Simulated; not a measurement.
# SiC (P6_3mc): H_C, q = −1

One charge state (−1) of a hydrogen on a lattice site in SiC (P6_3mc), run in a cell of 108 host atoms with 1 C taken out and 1 H put in.

Calculated with an electronic-structure code; plane-wave PAW DFT, r2SCAN; relaxation and single points of a defect supercell at fixed charge in a uniform background.

**1. Starting point**

The cell holds 108 atoms: 54 Si, 53 C and 1 H. Its edges and angles: a = 9.236 Å, b = 9.236 Å, c = 15.108 Å, α = 90.0°, β = 90.0°, γ = 120.0°. It derives from SiC (space group P6_3mc). Nearest the centre at fractional (0.556, 0.444, 0.542): H59 at 0.00 Å, Si89 at 1.89 Å, Si53 at 1.89 Å, Si101 at 1.89 Å, Si51 at 1.89 Å, C23 at 3.08 Å, C47 at 3.08 Å, C11 at 3.08 Å. The cell carries charge −1.

Known beforehand: the electronic dielectric constant, (7.09, 7.09, 7.35), and the static one, (10.43, 10.43, 10.95), computed on the host (DFPT, PBEsol, on the r2SCAN cell), and a cell off the functional's own equilibrium shifts the ionic part.

The cell's shortest repeat is 9.2 Å.

**2. Geometry, r2SCAN**

Random displacements of about 0.05 Å break the site symmetry at the start, so that the relaxation can reach a distorted minimum if there is one. Forces are taken at one point at (¼, ¼, ¼). The cell holds 1 electron more than the neutral one, with a uniform background that keeps it neutral on the whole.

A first try with fixed occupations did not converge (100 cycles in all, 2.4 min). This run has a Fermi–Dirac width of 0.01 eV.

File qm1.relax_smeared/input.yaml:

```yaml
crystal:
  lattice:
    - [9.23599493, 0.0, 0.0]
    - [-4.61799746, 7.99860624, 0.0]
    - [0.0, 0.0, 15.1078644]
  atoms:
    - { symbol: Si, position: [0.11111111, 0.22222222, 0.8329854] }
    - { symbol: Si, position: [0.22222222, 0.11111111, 0.3329854] }
    - { symbol: Si, position: [0.22222222, 0.11111111, 0.66650102] }
[... 1 atom line left out ...]
    - { symbol: Si, position: [0.0, 0.0, 0.49972248] }
[... 3 atom lines left out ...]
    - { symbol: C, position: [0.11111111, 0.22222222, 0.70799668] }
[... 1 atom line left out ...]
    - { symbol: C, position: [0.22222222, 0.11111111, 0.54152848] }
[... 2 atom lines left out ...]
    - { symbol: Si, position: [0.22222222, 0.44444444, 0.3329854] }
    - { symbol: Si, position: [0.22222222, 0.44444444, 0.66650102] }
[... 1 atom line left out ...]
    - { symbol: Si, position: [0.0, 0.33333333, 0.49972248] }
[... 5 atom lines left out ...]
    - { symbol: C, position: [0.22222222, 0.44444444, 0.54152848] }
[... 5 atom lines left out ...]
    - { symbol: Si, position: [0.0, 0.66666667, 0.49972248] }
[... 2 atom lines left out ...]
    - { symbol: C, position: [0.0, 0.66666667, 0.37436694] }
[... 4 atom lines left out ...]
    - { symbol: Si, position: [0.44444444, 0.22222222, 0.8329854] }
    - { symbol: Si, position: [0.55555556, 0.11111111, 0.3329854] }
    - { symbol: Si, position: [0.55555556, 0.11111111, 0.66650102] }
[... 1 atom line left out ...]
    - { symbol: Si, position: [0.33333333, 0.0, 0.49972248] }
[... 2 atom lines left out ...]
    - { symbol: C, position: [0.33333333, 0.0, 0.37436694] }
    - { symbol: C, position: [0.44444444, 0.22222222, 0.70799668] }
[... 1 atom line left out ...]
    - { symbol: C, position: [0.55555556, 0.11111111, 0.54152848] }
[... 1 atom line left out ...]
    - { symbol: Si, position: [0.44444444, 0.55555556, 0.8329854] }
    - { symbol: Si, position: [0.55555556, 0.44444444, 0.3329854] }
    - { symbol: Si, position: [0.55555556, 0.44444444, 0.66650102] }
[... 1 atom line left out ...]
    - { symbol: Si, position: [0.33333333, 0.33333333, 0.49972248] }
[... 2 atom lines left out ...]
    - { symbol: C, position: [0.33333333, 0.33333333, 0.37436694] }
    - { symbol: C, position: [0.44444444, 0.55555556, 0.70799668] }
[... 1 atom line left out ...]
    - { symbol: H, position: [0.55555556, 0.44444444, 0.54152848] }
[... 2 atom lines left out ...]
    - { symbol: Si, position: [0.55555556, 0.77777778, 0.3329854] }
    - { symbol: Si, position: [0.55555556, 0.77777778, 0.66650102] }
[... 1 atom line left out ...]
    - { symbol: Si, position: [0.33333333, 0.66666667, 0.49972248] }
[... 2 atom lines left out ...]
    - { symbol: C, position: [0.33333333, 0.66666667, 0.37436694] }
[... 2 atom lines left out ...]
    - { symbol: C, position: [0.55555556, 0.77777778, 0.54152848] }
[... 5 atom lines left out ...]
    - { symbol: Si, position: [0.66666667, 0.0, 0.49972248] }
[... 3 atom lines left out ...]
    - { symbol: C, position: [0.77777778, 0.22222222, 0.70799668] }
[... 3 atom lines left out ...]
    - { symbol: Si, position: [0.77777778, 0.55555556, 0.8329854] }
    - { symbol: Si, position: [0.88888889, 0.44444444, 0.3329854] }
    - { symbol: Si, position: [0.88888889, 0.44444444, 0.66650102] }
[... 1 atom line left out ...]
    - { symbol: Si, position: [0.66666667, 0.33333333, 0.49972248] }
[... 2 atom lines left out ...]
    - { symbol: C, position: [0.66666667, 0.33333333, 0.37436694] }
    - { symbol: C, position: [0.77777778, 0.55555556, 0.70799668] }
[... 1 atom line left out ...]
    - { symbol: C, position: [0.88888889, 0.44444444, 0.54152848] }
[... 2 atom lines left out ...]
    - { symbol: Si, position: [0.88888889, 0.77777778, 0.3329854] }
    - { symbol: Si, position: [0.88888889, 0.77777778, 0.66650102] }
[... 1 atom line left out ...]
    - { symbol: Si, position: [0.66666667, 0.66666667, 0.49972248] }
[... 2 atom lines left out ...]
    - { symbol: C, position: [0.66666667, 0.66666667, 0.37436694] }
    - { symbol: C, position: [0.77777778, 0.88888889, 0.70799668] }
[... 1 atom line left out ...]
    - { symbol: C, position: [0.88888889, 0.77777778, 0.54152848] }
    - { symbol: C, position: [0.77777778, 0.88888889, 0.04152848] }
  host:
    repeats: [3, 3, 1]
    atoms:
      - { symbol: Si, position: [0.33333333, 0.66666667, 0.8329854] }
      - { symbol: Si, position: [0.66666667, 0.33333333, 0.3329854] }
      # ... 10 more atoms of the perfect host
total_charge: -1
basis:
  ecutwfc: 500
  xc_grid: 2
hamiltonian:
  xc: r2scan
  pseudopotentials: { kind: paw, paw: { folder: soft_1 } }
kpoints:
  mp_grid: { grid: [1, 1, 1], shift: [0.25, 0.25, 0.25] }
scf:
  occupations: { method: fermi_dirac, width: 0.01 }
  max_iter: 100
output:
  forces: true
  charged_corrections:
    epsilon: [7.09, 7.09, 7.35]
    static_epsilon: [10.43, 10.43, 10.95]
    defect_position: [0.555556, 0.444444, 0.541528]
relax:
  f_tol: 0.02
  max_steps: 80
  random_displacement: { amplitude: 0.05, seed: 4017 }
checkpoint:
  write: "../qm1.relax_smeared.run"
  compress: false
  write_wavefunctions: true
  write_every: 100000
```

Command:

```
$ dft run input.yaml --threads 4 --pin off --max-ram 15073MiB --backend cpu --events-out ev --progress --plain --runs-dir out
```

Numbers of over 12 decimals in the logs are rounded to 6 here.

Output:

```text
[... repeated set-up lines and file paths are left out, and long positions are rounded to six places ...]
Engine: dft, aarch64-unknown-linux-gnu
Pseudopotentials: kind: paw
Pseudopotential: Si, paw, valence charge 4, recommended cutoff 500 eV (meta_gga), soft_1/Si.paw
Pseudopotential: C, paw, valence charge 4, recommended cutoff 500 eV (meta_gga), soft_1/C.paw
Pseudopotential: H, paw, valence charge 1, recommended cutoff 500 eV (meta_gga), soft_1/H.paw
Functional definition: r2SCAN
  parameter k0 = 0.174
  parameter k1 = 0.065
  parameter a1 = 4.9479
  exchange = r2scan_x(k0 = k0, k1 = k1, a1 = a1)
  correlation = r2scan_c
Crystal: 108 atoms, lattice volume = 1116.095 Å³
Basis set: ecut = 500 eV, 28399 PW (Γ), exchange–correlation on 144×144×240 points (8 copies of the dense FFT grid, shifted against one another)
Bands: 323, of which v1, the nominal top of the filled ones, is band 215 counted from 1 (214 counted from 0)
Symmetry: 1 space group operations
k-points: 1
Non-local potential: Si, projectors of the file, l = 0: 2, l = 1: 2, l = 2: 1
Non-local potential: C, projectors of the file, l = 0: 2, l = 1: 2, l = 2: 1
Non-local potential: H, projectors of the file, l = 0: 2, l = 1: 1
PAW form: soft (Blöchl's): semilocal exchange-correlation on the pseudo side does not see the compensation charge
PAW frozen core: Si, regenerated for the run's functional (the file was generated under x = pbe(κ = 0.804, μ = 0.219515), c = pbe(β = 0.066725))
PAW frozen core: C, regenerated for the run's functional (the file was generated under x = pbe(κ = 0.804, μ = 0.219515), c = pbe(β = 0.066725))
PAW one-centre angular grid: Si, 302 points (default); XC on 160 Gauss nodes
PAW one-centre angular grid: C, 302 points (default); XC on 219 of its mesh's 2255 points in the sphere
PAW one-centre angular grid: H, 302 points (default); XC on 160 Gauss nodes
Initial density: superposition of atomic densities (chi_scale 0.1, normalization cell, long waves kept (reshape's long-wave potential 0.14 eV rms))
Initial wavefunctions: pseudopotential atomic-orbital guess
Functional: x = r2scan, c = r2scan; τ floored in thin density (d = 2e-4 eV/Å³)
SCF iter   1: F=—  HF=-47934.766199 eV  |F-HF|=—  |Δ(HF+E_count)|=         —  Δρ=1.30e-1  dr2=2.34e2  dr2_τ=2.69e1  ethr=3.10e-3  ⟨swp⟩=6.0  Hψ=1487  notcnv=0  defer=77
preconditioner: auto → Resta (q_TF=auto, 2.327 Å⁻¹)  ε∞=3.9  [insulator: Δε(μ)=0.056 eV  Ē_g=13.490 eV  σ=0.010 eV  W_gap=0.89  n_scr=244 (ndim 8)  ℏωp=23.0 eV  f_vac=0.000  D(μ)=21.64/eV (n_scr^D=134)  ε∞_Penn≈3.9]
SCF iter   2: F=—  HF=-47877.438743 eV  |F-HF|=—  |Δ(HF+E_count)|=    5.73e1  Δρ=4.87e-2  dr2=2.57e1  dr2_τ=2.68e0  ethr=3.10e-3  ⟨swp⟩=4.0  Hψ=760  notcnv=0  defer=102
SCF iter   3: F=—  HF=-47879.223310 eV  |F-HF|=—  |Δ(HF+E_count)|=    1.78e0  Δρ=2.11e-2  dr2=5.97e0  dr2_τ=1.49e-1  ethr=3.10e-3  ⟨swp⟩=3.0  Hψ=429  notcnv=0  defer=102
SCF iter   4: F=—  HF=-47879.391900 eV  |F-HF|=—  |Δ(HF+E_count)|=   1.69e-1  Δρ=1.03e-2  dr2=2.49e0  dr2_τ=6.10e-2  ethr=1.39e-3  ⟨swp⟩=3.0  Hψ=385  notcnv=0  defer=102
SCF iter   5: F=—  HF=-47879.233711 eV  |F-HF|=—  |Δ(HF+E_count)|=   1.58e-1  Δρ=4.16e-3  dr2=4.55e-1  dr2_τ=2.54e-3  ethr=5.79e-4  ⟨swp⟩=3.0  Hψ=260  notcnv=0  defer=102
SCF iter   6: F=—  HF=-47879.248228 eV  |F-HF|=—  |Δ(HF+E_count)|=   1.45e-2  Δρ=5.19e-3  dr2=8.52e-1  dr2_τ=5.37e-3  ethr=1.06e-4  ⟨swp⟩=2.0  Hψ=380  notcnv=0  defer=102
SCF iter   7: F=—  HF=-47879.218881 eV  |F-HF|=—  |Δ(HF+E_count)|=   2.93e-2  Δρ=5.29e-4  dr2=4.26e-3  dr2_τ=3.81e-4  ethr=1.06e-4  ⟨swp⟩=2.0  Hψ=223  notcnv=0  defer=102
SCF iter   8: F=—  HF=-47879.220052 eV  |F-HF|=—  |Δ(HF+E_count)|=   1.17e-3  Δρ=8.06e-4  dr2=1.99e-2  dr2_τ=1.45e-4  ethr=9.91e-7  ⟨swp⟩=3.0  Hψ=390  notcnv=0  defer=102
SCF iter   9: F=—  HF=-47879.219604 eV  |F-HF|=—  |Δ(HF+E_count)|=   4.48e-4  Δρ=3.51e-4  dr2=3.40e-3  dr2_τ=4.67e-5  ethr=9.91e-7  ⟨swp⟩=2.0  Hψ=384  notcnv=0  defer=102
SCF iter  10: F=—  HF=-47879.219534 eV  |F-HF|=—  |Δ(HF+E_count)|=   7.00e-5  Δρ=8.18e-5  dr2=1.60e-4  dr2_τ=6.29e-6  ethr=7.90e-7  ⟨swp⟩=1.0  Hψ=323  notcnv=0  defer=102
SCF iter  11: F=—  HF=-47879.219543 eV  |F-HF|=—  |Δ(HF+E_count)|=   9.18e-6  Δρ=1.02e-4  dr2=3.02e-4  dr2_τ=1.43e-6  ethr=3.72e-8  ⟨swp⟩=2.0  Hψ=224  notcnv=0  defer=102
SCF iter  12: F=—  HF=-47879.219537 eV  |F-HF|=—  |Δ(HF+E_count)|=   5.50e-6  Δρ=3.59e-5  dr2=3.65e-5  dr2_τ=7.47e-8  ethr=3.72e-8  ⟨swp⟩=2.0  Hψ=222  notcnv=0  defer=102
SCF iter  13: F=-47879.219537 eV  HF=-47879.219538 eV  |F-HF|=4.22e-7  |Δ(HF+E_count)|=   7.32e-8  Δρ=7.93e-6  dr2=1.23e-6  dr2_τ=1.74e-8  ethr=2.33e-9  ⟨swp⟩=4.0  Hψ=908  notcnv=0
SCF 1 converged in 13 iterations: F = -47879.219537 eV  dr2 = 1.23e-6
  greatest PAW one-centre occupation: 0.668 electrons in one spin orbital (limit 2), on the C atom at site 103 (counted from 0), in its partial waves of l = 0
relax step   1: F+E_penalty+E_count = -47879.21953710 eV  Δ(F+E_penalty+E_count) = +0.000e0 eV  max|allowed force component| = 2.091e0 eV/Å  Δτ_max = 0.0000 Å  (13 SCF iters, dr2 threshold 1.00e-5 eV, accepted)
[... the SCF cycles and remarks between the steps are left out from here to the last step ...]
relax step   2: F+E_penalty+E_count = -47882.15470170 eV  Δ(F+E_penalty+E_count) = -2.935e0 eV  max|allowed force component| = 1.688e0 eV/Å  Δτ_max = 0.0987 Å  (7 SCF iters, dr2 threshold 1.00e-4 eV, accepted)
relax step   3: F+E_penalty+E_count = -47883.29114902 eV  Δ(F+E_penalty+E_count) = -1.136e0 eV  max|allowed force component| = 9.583e-1 eV/Å  Δτ_max = 0.1948 Å  (6 SCF iters, dr2 threshold 1.00e-4 eV, accepted)
relax step   4: F+E_penalty+E_count = -47883.75683565 eV  Δ(F+E_penalty+E_count) = -4.657e-1 eV  max|allowed force component| = 8.645e-1 eV/Å  Δτ_max = 0.1958 Å  (5 SCF iters, dr2 threshold 1.00e-4 eV, accepted)
relax step   5: F+E_penalty+E_count = -47884.04771442 eV  Δ(F+E_penalty+E_count) = -2.909e-1 eV  max|allowed force component| = 5.852e-1 eV/Å  Δτ_max = 0.1951 Å  (5 SCF iters, dr2 threshold 1.00e-4 eV, accepted)
relax step   6: F+E_penalty+E_count = -47884.19574724 eV  Δ(F+E_penalty+E_count) = -1.480e-1 eV  max|allowed force component| = 4.075e-1 eV/Å  Δτ_max = 0.1924 Å  (5 SCF iters, dr2 threshold 1.00e-4 eV, accepted)
relax step   7: F+E_penalty+E_count = -47884.21641948 eV  Δ(F+E_penalty+E_count) = -2.067e-2 eV  max|allowed force component| = 4.658e-1 eV/Å  Δτ_max = 0.2000 Å  (5 SCF iters, dr2 threshold 7.61e-5 eV, accepted)
relax step   8: F+E_penalty+E_count = -47884.24973681 eV  Δ(F+E_penalty+E_count) = -3.332e-2 eV  max|allowed force component| = 9.369e-2 eV/Å  Δτ_max = 0.0352 Å  (4 SCF iters, dr2 threshold 1.00e-4 eV, accepted)
relax step   9: F+E_penalty+E_count = -47884.25344324 eV  Δ(F+E_penalty+E_count) = -3.706e-3 eV  max|allowed force component| = 8.178e-2 eV/Å  Δτ_max = 0.0209 Å  (5 SCF iters, dr2 threshold 5.49e-7 eV, accepted)
relax step  10: F+E_penalty+E_count = -47884.25816601 eV  Δ(F+E_penalty+E_count) = -4.723e-3 eV  max|allowed force component| = 6.021e-2 eV/Å  Δτ_max = 0.0258 Å  (6 SCF iters, dr2 threshold 4.18e-7 eV, accepted)
relax step  11: F+E_penalty+E_count = -47884.26041187 eV  Δ(F+E_penalty+E_count) = -2.246e-3 eV  max|allowed force component| = 4.663e-2 eV/Å  Δτ_max = 0.0247 Å  (5 SCF iters, dr2 threshold 1.96e-6 eV, accepted)
relax step  12: F+E_penalty+E_count = -47884.26115327 eV  Δ(F+E_penalty+E_count) = -7.414e-4 eV  max|allowed force component| = 3.354e-2 eV/Å  Δτ_max = 0.0086 Å  (4 SCF iters, dr2 threshold 1.18e-6 eV, accepted)
relax step  13: F+E_penalty+E_count = -47884.26150973 eV  Δ(F+E_penalty+E_count) = -3.565e-4 eV  max|allowed force component| = 2.467e-2 eV/Å  Δτ_max = 0.0082 Å  (4 SCF iters, dr2 threshold 5.82e-7 eV, accepted)
relax step  14: F+E_penalty+E_count = -47884.26166804 eV  Δ(F+E_penalty+E_count) = -1.583e-4 eV  max|allowed force component| = 2.296e-2 eV/Å  Δτ_max = 0.0060 Å  (5 SCF iters, accepted)
SCF iter   1: F=—  HF=-47884.262199 eV  |F-HF|=—  |Δ(HF+E_count)|=         —  Δρ=1.41e-4  dr2=1.96e-4  dr2_τ=5.86e-5  ethr=6.83e-7  ⟨swp⟩=5.0  Hψ=743  notcnv=0  defer=102
SCF iter   2: F=—  HF=-47884.262209 eV  |F-HF|=—  |Δ(HF+E_count)|=   1.01e-5  Δρ=7.67e-5  dr2=4.69e-5  dr2_τ=6.99e-7  ethr=4.55e-8  ⟨swp⟩=2.0  Hψ=534  notcnv=0  defer=102
SCF iter   3: F=—  HF=-47884.261756 eV  |F-HF|=—  |Δ(HF+E_count)|=   4.53e-4  Δρ=1.36e-5  dr2=2.01e-6  dr2_τ=2.07e-7  ethr=1.09e-8  ⟨swp⟩=2.0  Hψ=383  notcnv=0  defer=102
SCF iter   4: F=-47884.261756 eV  HF=-47884.261756 eV  |F-HF|=2.42e-8  |Δ(HF+E_count)|=   7.79e-8  Δρ=3.06e-6  dr2=8.66e-8  dr2_τ=5.09e-9  ethr=2.33e-11  ⟨swp⟩=4.0  Hψ=1156  notcnv=0
SCF 15 converged in 4 iterations: F = -47884.261756 eV  dr2 = 8.66e-8
relax step  15: F+E_penalty+E_count = -47884.26175610 eV  Δ(F+E_penalty+E_count) = -8.807e-5 eV  max|allowed force component| = 9.337e-3 eV/Å  Δτ_max = 0.0064 Å  (4 SCF iters, accepted)
NSCF: frozen V_eff on 1 k-points
the band table was solved once a step of the walk had ended and its energy, with any forces and stress, was formed, with the checks that follow a solve (1537 applications of the Hamiltonian). They found nothing against the state; [...]
iter 1 solved again at ethr=2.02e-11 eV; its pass at ethr=3.10e-3 eV (dr2=8.68e-8 eV) is discarded
SCF iter   1: F=—  HF=-47884.261756 eV  |F-HF|=—  |Δ(HF+E_count)|=         —  Δρ=3.07e-6  dr2=8.68e-8  dr2_τ=5.11e-9  ethr=2.02e-11  ⟨swp⟩=1.0  Hψ=898  notcnv=0
SCF iter   2: F=-47884.261756 eV  HF=-47884.261756 eV  |F-HF|=1.57e-8  |Δ(HF+E_count)|=   2.53e-8  Δρ=1.82e-6  dr2=2.80e-8  dr2_τ=6.89e-10  ethr=2.02e-11  ⟨swp⟩=4.0  Hψ=746  notcnv=0
SCF 16 converged in 2 iterations: F = -47884.261756 eV  dr2 = 2.80e-8
NSCF: frozen V_eff on 1 k-points
the band table was solved once a step of the walk had ended and its energy, with any forces and stress, was formed, with the checks that follow a solve (1049 applications of the Hamiltonian). They found nothing against the state; [...]
SCF converged after 2 iterations
Free energy (F): -47884.261756 eV
Harris-Foulkes:  -47884.261756 eV  (|F-HF|=1.57e-8)
Internal energy: -47884.261756 eV  (E = F + TS)
E sigma→0 (E₀):  -47884.261756 eV
Fermi energy:    11.362353 eV
--- Per-component energies (eV) ---
  E_band       = 1347.868863
  E_kinetic    = 7146.528452
  E_local      = -5130.036677  (includes V_loc(G=0)·N_el)
  E_nonlocal   = 2361.313136
  E_hartree    = 1748.542907
  E_xc         = -5448.814960
  E_vxc        = -6323.372835  (∫ρ·V_xc dr)
  E_paw        = -33373.540664  (= ΣΔE_a)
  E_vpaw       = -497.834257  (= ΣTr[D̂ρ^β])
  E_aug_tail   = 0.000717  (compensation charges beyond the density's cutoff)
  E_vtau       = 294.184508  (kinetic-family band-sum trace: ∫τ·v_τ [+ j·A + Jᵃ·Aᵃ] dr)
  E_ewald      = -15182.814264
  E_core_change = -5.440403  (= ΣΔE_core)
  E_smearing   = -0.000000  (= −TS)
  E_closure    = 0.000000  (closes the sum)
  E_deformation_potential = -17.999422  (in the stress; not in F)
  Σ components = -47884.261756   (vs F -47884.261756, Δ=0.00e0)
--- Forces (eV/Å), atoms counted from 1 ---
  atom   1  Si     0.00009468    -0.00090729     0.00076067
  atom   2  Si     0.00071813     0.00110547    -0.00278105
  [... 8 atoms left out ...]
  atom  11  C      0.00399955     0.00221838     0.00025595
  [... 11 atoms left out ...]
  atom  23  C      0.00336026    -0.00139528    -0.00076717
  [... 23 atoms left out ...]
  atom  47  C      0.00217299     0.00324316    -0.00238657
  [... 3 atoms left out ...]
  atom  51  Si    -0.00930181     0.00170603    -0.00152983
  [... 1 atom left out ...]
  atom  53  Si    -0.00277013     0.00378041     0.00154435
  [... 5 atoms left out ...]
  atom  59  H     -0.00078658     0.00127853     0.00081907
  [... 11 atoms left out ...]
  atom  71  C      0.00118734     0.00100847    -0.00035130
  [... 17 atoms left out ...]
  atom  89  Si     0.00227476     0.00109318    -0.00837079
  [... 11 atoms left out ...]
  atom 101  Si    -0.00902982    -0.00415267    -0.00470820
  [... 5 atoms left out ...]
  atom 107  C      0.00110005     0.00003168    -0.00046077
  [... 1 atom left out ...]
  max |Σ_I F_I| component: 2.63e-2 eV/Å
--- Charged-cell corrections in eV (Makov–Payne, q = -1.000 e, ε = [10.430, 10.430, 10.950]) ---
  F (periodic)     = -47884.261756  (uncorrected; the corrections below are reported, never added to it)
  E_corr1          = +0.166523  (monopole, q²α_M/2ε̄L, of the cell on which ε is isotropic)
  F Makov-Payne    = -47884.095233  (F + E_corr1; no measured alignment; for a localised charge, not one spread in a band: unchecked)
  no potential alignment in this run, which stands beside a crystal: run the host's input off dft write-host-input, and read the two finished runs by dft place-levels (neither reads a slab, a wire or a sheet, whose cell leaves a vacuum)
--- Band table (eV) ---
  k-point 0: bands = ["-6.5260", "-6.1951", "-6.0477", "-6.0234", [... 315 left out ...] "18.0107", "18.0477", "18.0571", "18.0742"]
--- Relaxed structure (15 steps of the walk, 15 accepted, 0 SCFs on fresh bases) ---
  F+E_penalty+E_count = -47884.26175610 eV   max|allowed force component| = 9.337e-3 eV/Å
  atoms:
    - { symbol: Si, position: [0.113177, 0.223633, 0.832016] }
    - { symbol: Si, position: [0.220028, 0.108559, 0.331977] }
    [... 8 atoms left out ...]
    - { symbol: C, position: [0.214646, 0.102181, 0.540607] }
    [... 11 atoms left out ...]
    - { symbol: C, position: [0.219681, 0.441324, 0.540110] }
    [... 23 atoms left out ...]
    - { symbol: C, position: [0.554778, 0.115845, 0.540126] }
    [... 3 atoms left out ...]
    - { symbol: Si, position: [0.562211, 0.464098, 0.666097] }
    [... 1 atom left out ...]
    - { symbol: Si, position: [0.326131, 0.320136, 0.497550] }
    [... 5 atoms left out ...]
    - { symbol: H, position: [0.453578, 0.394722, 0.576200] }
    [... 11 atoms left out ...]
    - { symbol: C, position: [0.555449, 0.771576, 0.541835] }
    [... 17 atoms left out ...]
    - { symbol: Si, position: [0.659216, 0.345347, 0.493129] }
    [... 11 atoms left out ...]
    - { symbol: Si, position: [0.670208, 0.646822, 0.509155] }
    [... 5 atoms left out ...]
    - { symbol: C, position: [0.894633, 0.779803, 0.542163] }
    [... 1 atom left out ...]
```

It took 6 min on 4 threads of Arm Neoverse V2, shared host; peak memory 3 GiB; 23 min of CPU time.

[end of part 1 of 2]

[Logs are printed without paths, hosts, clocks, repeated set-up lines and the standing remarks that a program may print on its own settings, such as how far it seeks lower states.]

[Hosts, paths, dates, database ids (printed as entryN), source tags and the programs' standing remarks are cut or masked in the printed files.]

[A defect's name tells the site on which it was built; relaxed atoms can leave that site.]

[For some hosts the program warned that the k-mesh of the response run may be too coarse for force constants and the static dielectric constant; such warnings are not shown here.]
